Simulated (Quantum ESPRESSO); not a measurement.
# Simulated XPS, UPS and emission spectra of HgS, part 2 of 15

What would valence photoemission of HgS look like, and what sets its shape?

Quantum ESPRESSO 7.5; DFT, PBE, plane waves, ultrasoft GBRV pseudopotentials, scalar-relativistic (the session's first sound run).

So far. Step 2 (The base run: self-consistent run): At this level the gap is 1.42 eV on the k-mesh of the self-consistent run, which can miss the band edges.

### Step 3. The base run: levels for the DOS

The levels for the density of states are solved on the fixed potential, without another SCF cycle.

The input, nscf.in:

```
&control
  calculation = 'nscf'
  prefix = 'pes'
  outdir = './tmp'
  pseudo_dir = './pp'
  verbosity = 'high'
/
&system
  ibrav = 0
  nat = 6
  ntyp = 2
  ecutwfc = 40.0
  ecutrho = 200.0
  occupations = 'smearing'
  nbnd = 43
  smearing = 'fd'
  degauss = 0.00147
/
&electrons
  conv_thr = 3.6e-08
  mixing_beta = 0.5
  electron_maxstep = 120
  diago_full_acc = .true.
/
ATOMIC_SPECIES
Hg 200.5920 hg_pbe_v1.uspp.F.UPF
S 32.0600 s_pbe_v1.4.uspp.F.UPF
CELL_PARAMETERS angstrom
 4.145000000 0.000000000 0.000000000
 -2.072500000 3.589675299 0.000000000
 0.000000000 0.000000000 9.496000000
ATOMIC_POSITIONS crystal
Hg 0.280200000 0.280200000 0.000000000
Hg 0.000000000 0.719800000 0.333333333
Hg 0.719800000 0.000000000 0.666666667
S 0.511100000 0.511100000 0.500000000
S 0.000000000 0.488900000 0.833333333
S 0.488900000 0.000000000 0.166666667
K_POINTS automatic
12 12 4 0 0 0
```

The run is started by

```console
OMP_NUM_THREADS=1 mpirun -n 4 pw.x -nk 4 -in nscf.in > nscf.out
```

Output:

```text
[banner, memory and clock lines left out]
Program PWSCF v.7.5 starts

          URL

     Atomic positions and unit cell read from directory:
     ./tmp/pes.save/

     Message from routine setup:
     using ibrav=0 with symmetry is DISCOURAGED, use correct ibrav instead

     G-vector sticks info

     bravais-lattice index     =            0
     lattice parameter (alat)  =       7.8329  a.u.
     unit-cell volume          =     953.4919 (a.u.)^3
     number of atoms/cell      =            6
     number of atomic types    =            2
     number of electrons       =        54.00
     number of Kohn-Sham states=           43
     kinetic-energy cutoff     =      40.0000  Ry
     charge density cutoff     =     200.0000  Ry
     Exchange-correlation=  SLA  PW   PBX  PBC
                           (   1   4   3   4   0   0   0)

     celldm(1)=   7.832915  celldm(2)=   0.000000  celldm(3)=   0.000000
     celldm(4)=   0.000000  celldm(5)=   0.000000  celldm(6)=   0.000000

     crystal axes: (cart. coord. in units of alat)
               a(1) = (   1.000000   0.000000   0.000000 )
               a(2) = (  -0.500000   0.866025   0.000000 )
               a(3) = (   0.000000   0.000000   2.290953 )

     reciprocal axes: (cart. coord. in units 2 pi/alat)
               b(1) = (  1.000000  0.577350 -0.000000 )
               b(2) = (  0.000000  1.154701  0.000000 )
               b(3) = (  0.000000 -0.000000  0.436500 )

     PseudoPot. # 1 for Hg read from file:
     ./pp/hg_pbe_v1.uspp.F.UPF
     Pseudo is Ultrasoft + core correction, Zval = 12.0
     Generated by new atomic code, or converted to UPF format
     Using radial grid of  985 points,  6 beta functions with:
                l(1) =   0
                l(2) =   0
                l(3) =   1
                l(4) =   1
                l(5) =   2
                l(6) =   2
     Q(r) pseudized with  8 coefficients,  rinner =    2.000   2.000   2.000
                                                       2.000   2.000

     PseudoPot. # 2 for S  read from file:
     ./pp/s_pbe_v1.4.uspp.F.UPF
     Pseudo is Ultrasoft + core correction, Zval =  6.0
     Generated by new atomic code, or converted to UPF format
     Using radial grid of  907 points,  6 beta functions with:
                l(1) =   0
                l(2) =   0
                l(3) =   1
                l(4) =   1
                l(5) =   2
                l(6) =   2
     Q(r) pseudized with  8 coefficients,  rinner =    1.300   1.300   1.300
                                                       1.300   1.300

     atomic species   valence    mass     pseudopotential
     Hg               12.00   200.59200     Hg( 1.00)
     S                 6.00    32.06000     S ( 1.00)

      6 Sym. Ops. (no inversion) found ( 4 have fractional translation)

                                    s                        frac. trans.

      isym =  1     identity

 cryst.   s( 1) = (     1          0          0      )
                  (     0          1          0      )
                  (     0          0          1      )

 cart.    s( 1) = (  1.0000000 -0.0000000  0.0000000 )
                  (  0.0000000  1.0000000  0.0000000 )
                  (  0.0000000  0.0000000  1.0000000 )

      isym =  2     180 deg rotation - cart. axis [1,0,0]

 cryst.   s( 2) = (     1          0          0      )    f =( -0.0000000 )
                  (    -1         -1          0      )       (  0.0000000 )
                  (     0          0         -1      )       ( -0.3333333 )

 cart.    s( 2) = (  1.0000000  0.0000000  0.0000000 )    f =( -0.0000000 )
                  (  0.0000000 -1.0000000  0.0000000 )       (  0.0000000 )
                  (  0.0000000  0.0000000 -1.0000000 )       ( -0.7636510 )

      isym =  3     120 deg rotation - cryst. axis [0,0,1]

 cryst.   s( 3) = (     0          1          0      )    f =( -0.0000000 )
                  (    -1         -1          0      )       (  0.0000000 )
                  (     0          0          1      )       (  0.3333333 )

 cart.    s( 3) = ( -0.5000000 -0.8660254  0.0000000 )    f =( -0.0000000 )
                  (  0.8660254 -0.5000000  0.0000000 )       (  0.0000000 )
                  (  0.0000000  0.0000000  1.0000000 )       (  0.7636510 )

      isym =  4     120 deg rotation - cryst. axis [0,0,-1]

 cryst.   s( 4) = (    -1         -1          0      )    f =( -0.0000000 )
                  (     1          0          0      )       (  0.0000000 )
                  (     0          0          1      )       ( -0.3333333 )

 cart.    s( 4) = ( -0.5000000  0.8660254  0.0000000 )    f =( -0.0000000 )
                  ( -0.8660254 -0.5000000  0.0000000 )       (  0.0000000 )
                  (  0.0000000  0.0000000  1.0000000 )       ( -0.7636510 )

      isym =  5     180 deg rotation - cryst. axis [0,1,0]

 cryst.   s( 5) = (    -1         -1          0      )    f =( -0.0000000 )
                  (     0          1          0      )       (  0.0000000 )
                  (     0          0         -1      )       (  0.3333333 )

 cart.    s( 5) = ( -0.5000000 -0.8660254  0.0000000 )    f =( -0.0000000 )
                  ( -0.8660254  0.5000000  0.0000000 )       (  0.0000000 )
                  (  0.0000000  0.0000000 -1.0000000 )       (  0.7636510 )

      isym =  6     180 deg rotation - cryst. axis [1,1,0]

 cryst.   s( 6) = (     0          1          0      )
                  (     1          0          0      )
                  (     0          0         -1      )

 cart.    s( 6) = ( -0.5000000  0.8660254  0.0000000 )
                  (  0.8660254  0.5000000  0.0000000 )
                  (  0.0000000  0.0000000 -1.0000000 )

   Cartesian axes

     site n.     atom                  positions (alat units)
         1        Hg     tau(   1) = (   0.1401000   0.2426603   0.0000000  )
         2        Hg     tau(   2) = (  -0.3599000   0.6233651   0.7636510  )
         3        Hg     tau(   3) = (   0.7198000   0.0000000   1.5273020  )
         4        S      tau(   4) = (   0.2555500   0.4426256   1.1454765  )
         5        S      tau(   5) = (  -0.2444500   0.4233998   1.9091275  )
         6        S      tau(   6) = (   0.4889000   0.0000000   0.3818255  )

   Crystallographic axes

     site n.     atom                  positions (cryst. coord.)
         1        Hg     tau(   1) = (  0.2802000  0.2802000  0.0000000  )
         2        Hg     tau(   2) = ( -0.0000000  0.7198000  0.3333333  )
         3        Hg     tau(   3) = (  0.7198000  0.0000000  0.6666667  )
         4        S      tau(   4) = (  0.5111000  0.5111000  0.5000000  )
[...]
0.0000   0.0000   0.0000

          k = 0.0000 0.0000 0.1091 (  4062 PWs)   bands (ev):

    -6.0987  -5.5812  -4.8776  -0.5371   0.1503   0.2986   0.4404   0.4905
     0.7309   0.7859   0.8106   0.9325   1.1685   1.1772   1.2206   1.2812
     1.3074   1.3456   2.9250   3.3277   4.7346   5.7568   5.7795   5.8953
     6.9855   7.1051   7.1950   8.8774  10.2300  10.3506  11.9657  12.7644
    12.9095  13.3814  14.3953  14.6593  15.7470  16.0601  16.4032  16.4146
    16.7973  17.3490  17.6528

     occupation numbers
     1.0000   1.0000   1.0000   1.0000   1.0000   1.0000   1.0000   1.0000
[...]
0.0000   0.0000   0.0000

          k = 0.0000 0.0000-0.2182 (  4020 PWs)   bands (ev):

[...]
16.2717  17.3641  17.6479

     occupation numbers
[...]
0.0000   0.0000   0.0000

          k = 0.0000 0.0962 0.0000 (  4057 PWs)   bands (ev):

[...]
17.1531  17.5342  17.7730

     occupation numbers
[...]
0.0000   0.0000   0.0000

          k = 0.0000 0.0962 0.1091 (  4050 PWs)   bands (ev):

[...]
16.9197  17.4971  17.5989

     occupation numbers
[...]
0.0000   0.0000   0.0000

          k = 0.0000 0.0962-0.2182 (  4054 PWs)   bands (ev):

[...]
16.5496  17.3977  17.8198

     occupation numbers
[...]
0.0000   0.0000   0.0000

          k = 0.0000 0.1925 0.0000 (  4059 PWs)   bands (ev):

[...]
16.9884  17.7385  17.9490

     occupation numbers
[...]
0.0000   0.0000   0.0000

          k = 0.0000 0.1925 0.1091 (  4066 PWs)   bands (ev):

[...]
17.3263  17.4226  17.6453

     occupation numbers
[...]
0.0000   0.0000   0.0000

          k = 0.0000 0.1925-0.2182 (  4062 PWs)   bands (ev):

[...]
occupation numbers
[...]
k = 0.0000 0.2887 0.0000 (  4068 PWs)   bands (ev):

[...]
occupation numbers
[...]
k = 0.0000 0.2887 0.1091 (  4078 PWs)   bands (ev):

[...]
occupation numbers
[...]
k = 0.0000 0.2887-0.2182 (  4062 PWs)   bands (ev):

[...]
occupation numbers
[...]
k = 0.0000 0.3849 0.0000 (  4054 PWs)   bands (ev):

[...]
occupation numbers
[...]
k = 0.0000 0.3849 0.1091 (  4070 PWs)   bands (ev):

[...]
occupation numbers
[...]
k = 0.0000 0.3849-0.2182 (  4088 PWs)   bands (ev):

[...]
occupation numbers
[...]
k = 0.0000 0.4811 0.0000 (  4054 PWs)   bands (ev):

[...]
occupation numbers
[...]
k = 0.0000 0.4811 0.1091 (  4085 PWs)   bands (ev):

[...]
k = 0.0000 0.4811-0.2182 (  4088 PWs)   bands (ev):

[...]
k = 0.0000-0.5774 0.0000 (  4098 PWs)   bands (ev):

[...]
k = 0.0000-0.5774 0.1091 (  4070 PWs)   bands (ev):

[...]
k = 0.0000-0.5774-0.2182 (  4084 PWs)   bands (ev):

[...]
k = 0.0833 0.1443 0.0000 (  4050 PWs)   bands (ev):

[...]
k = 0.0833 0.1443 0.1091 (  4058 PWs)   bands (ev):

[...]
k = 0.0833 0.1443-0.2182 (  4066 PWs)   bands (ev):

[...]
k = 0.0833 0.2406 0.0000 (  4056 PWs)   bands (ev):

[...]
k = 0.0833 0.2406 0.1091 (  4069 PWs)   bands (ev):

[...]
k = 0.0833 0.2406-0.2182 (  4064 PWs)   bands (ev):

[...]
k = 0.0833 0.3368-0.2182 (  4058 PWs)   bands (ev):

[...]
k = 0.0833 0.4330-0.2182 (  4074 PWs)   bands (ev):

[...]
k = 0.0833 0.5292-0.2182 (  4088 PWs)   bands (ev):

[...]
k = 0.1667 0.2887-0.2182 (  4076 PWs)   bands (ev):

[...]
k = 0.1667 0.3849-0.2182 (  4068 PWs)   bands (ev):

[...]
k = 0.1667 0.4811-0.2182 (  4086 PWs)   bands (ev):

[...]
k = 0.1667 0.5774 0.0000 (  4102 PWs)   bands (ev):

[...]
k = 0.1667 0.5774 0.1091 (  4090 PWs)   bands (ev):

[...]
k = 0.1667 0.5774-0.2182 (  4098 PWs)   bands (ev):

[...]
k = 0.2500 0.4330 0.0000 (  4080 PWs)   bands (ev):

[...]
k = 0.2500 0.4330 0.1091 (  4084 PWs)   bands (ev):

[...]
k = 0.2500 0.4330-0.2182 (  4074 PWs)   bands (ev):

[...]
k = 0.2500 0.5292 0.0000 (  4084 PWs)   bands (ev):

[...]
k = 0.2500 0.5292 0.1091 (  4089 PWs)   bands (ev):

[...]
k = 0.2500 0.5292-0.2182 (  4090 PWs)   bands (ev):

[...]
k = 0.3333 0.5774 0.0000 (  4122 PWs)   bands (ev):

[...]
k = 0.3333 0.5774 0.1091 (  4089 PWs)   bands (ev):

[...]
k = 0.3333 0.5774-0.2182 (  4080 PWs)   bands (ev):

[...]
k = 0.0000 0.0962-0.1091 (  4050 PWs)   bands (ev):

[...]
k = 0.0000 0.1925-0.1091 (  4066 PWs)   bands (ev):

[...]
k = 0.0000 0.2887-0.1091 (  4078 PWs)   bands (ev):

[...]
k = 0.0000 0.3849-0.1091 (  4070 PWs)   bands (ev):

[...]
k = 0.0000 0.4811-0.1091 (  4085 PWs)   bands (ev):

[...]
occupation numbers
[...]
k =-0.0833 0.2406-0.1091 (  4069 PWs)   bands (ev):

[...]
occupation numbers
[...]
k =-0.0833 0.3368-0.1091 (  4079 PWs)   bands (ev):

[...]
occupation numbers
[...]
k =-0.0833 0.4330-0.1091 (  4067 PWs)   bands (ev):

[...]
occupation numbers
[...]
k =-0.0833 0.5292-0.1091 (  4077 PWs)   bands (ev):

[...]
18.1011  18.6795  19.3651

     occupation numbers
[...]
0.0000   0.0000   0.0000

          k =-0.1667 0.3849-0.1091 (  4071 PWs)   bands (ev):

[...]
17.7008  18.1838  18.9950

     occupation numbers
[...]
0.0000   0.0000   0.0000

          k =-0.1667 0.4811-0.1091 (  4081 PWs)   bands (ev):

[...]
17.9714  18.4672  19.2211

     occupation numbers
[...]
0.0000   0.0000   0.0000

          k =-0.2500 0.5292-0.1091 (  4089 PWs)   bands (ev):

[...]
1.3947   1.6126   2.9308   3.1492   3.3882   4.1861   4.5260   5.0866
     5.4739   5.8899   6.6133   9.7141  10.0146  10.6047  11.9526  12.3784
    12.9608  13.2965  14.0635  14.4850  15.4766  15.9832  17.3229  17.6708
    18.1277  18.6818  19.1073

     occupation numbers
     1.0000   1.0000   1.0000   1.0000   1.0000   1.0000   1.0000   1.0000
     1.0000   1.0000   1.0000   1.0000   1.0000   1.0000   1.0000   1.0000
     1.0000   1.0000   1.0000   1.0000   1.0000   1.0000   1.0000   1.0000
     1.0000   1.0000   1.0000   0.0000   0.0000   0.0000   0.0000   0.0000
     0.0000   0.0000   0.0000   0.0000   0.0000   0.0000   0.0000   0.0000
     0.0000   0.0000   0.0000

     the Fermi energy is     7.9847 ev
     (compare with:     7.8661 eV, computed in scf)

     XML data file, pseudopotentials, collected wavefunctions

                                        0.00s GPU  (    1194 calls)
```

It took 51 s on 4 MPI ranks of Arm Neoverse V2, shared host.

This step gave:

- Fermi energy: 7.985 eV

(Part 2 of 15 ends here.)

[Logs are printed without paths, hosts, clocks, repeated set-up lines and the standing remarks that a program may print on its own settings, such as how far it seeks lower states.]

[Hosts, paths, dates, database ids (printed as entryN), source tags and the programs' standing remarks are cut or masked in the printed files.]

[Maps of the electrostatic potential energy from the unnamed code leave out the sawtooth potential of an applied field or a dipole correction, so their vacuum need not be flat; work functions include it.]

[Peak lists hold at most the 14 tallest peaks of each spectrum; further lines can be left out.]
